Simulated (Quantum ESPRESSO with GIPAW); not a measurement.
# Assigning the 19F lines of TiOF2

The values are calculated: DFT, PBEsol, plane-wave PAW (pslibrary 1.0.0 recipes), scalar-relativistic, GIPAW shieldings (Quantum ESPRESSO with GIPAW, a patched development version). Shieldings are without the macroscopic shape term, which is common to all sites.

```cif
data_structure
_symmetry_space_group_name_H-M 'P 1'
_symmetry_Int_Tables_number 1
_cell_length_a 3.8047
_cell_length_b 3.8047
_cell_length_c 7.8935
_cell_angle_alpha 90.000
_cell_angle_beta 90.000
_cell_angle_gamma 90.000
_cell_volume 114.26
loop_
_atom_site_label
_atom_site_type_symbol
_atom_site_fract_x
_atom_site_fract_y
_atom_site_fract_z
_atom_site_occupancy
Ti1 Ti 0.00000 0.00000 0.50000 1
Ti2 Ti 0.00000 0.00000 0.00000 1
F3 F 0.00000 0.00000 0.75000 1
F4 F 0.00000 0.00000 0.25000 1
F5 F 0.00000 0.50000 0.00000 1
F6 F 0.50000 0.00000 0.50000 1
O7 O 0.00000 0.50000 0.50000 1
O8 O 0.50000 0.00000 0.00000 1
```

The cell is a computed entry of the Materials Project; it need not be the form that is stable at ambient conditions. The coordinates shown are those after relaxation (atoms relaxed).

The F sites:

```csv
site,atom no.,atoms in cell,site symmetry,surroundings,bonds (Å)
F(1),3,2,-4m2,bound to Ti2,1.973
F(2),5,2,mmm,bound to Ti2,1.902
```

The lines to be assigned:

| line | σ_iso (ppm) | relative area | span (ppm) | skew |
| --- | --- | --- | --- | --- |
| A | -22.7 | 1 | 323.9 | 1.00 |
| B | -42.0 | 1 | 489.5 | -0.26 |

Simulated spectrum: 19F MAS at 30 kHz, 9.4 T (376.7 MHz), lines broadened by 2 ppm; the axis counts ppm from the isotropic position of the most shielded site, as −Δσ; rigid lattice, with dipolar and J couplings left out. Its lines over 1.5 % of the strongest:

```csv
offset (ppm),area
337.8,0.04
258.2,0.14
238.9,0.02
178.6,0.36
159.3,0.14
98.9,0.49
79.6,0.94
19.3,0.57
0.0,1.00
-60.3,0.83
-79.6,0.38
-140.0,0.31
-159.3,0.32
-219.6,0.10
-238.9,0.06
-299.2,0.02
-318.5,0.02
```

Q: Assign the lines to the sites.

By the calculation: A is F(1) (bound to Ti2); B is F(2) (bound to Ti2). F(1) lies on an axis of order three or more, which demands an axial or isotropic tensor.

Measured cost of this study's runs, whether or not they are used above (PBEsol, TiOF2, 8 atoms, k-mesh 7×7×4, cutoff 60 Ry), all on 4 MPI ranks of Arm Neoverse V1, shared host:

| program | run | wall time |
| --- | --- | --- |
| Quantum ESPRESSO | SCF | 1.8 min |
| Quantum ESPRESSO's gipaw.x | NMR shieldings | 14 min |

Each time is that of one step. Some steps read the files of earlier runs, which need not all be listed here.

[Banner, clock, file and message-heading lines were taken out of the pw.x and gipaw.x logs.]

[Logs are printed without paths, hosts, clocks, repeated set-up lines and the standing remarks that a program may print on its own settings, such as how far it seeks lower states.]

[Hosts, paths, dates, database ids (printed as entryN), source tags and the programs' standing remarks are cut or masked in the printed files.]

[This study's Quantum ESPRESSO runs used a patched development version (8.0dev).]
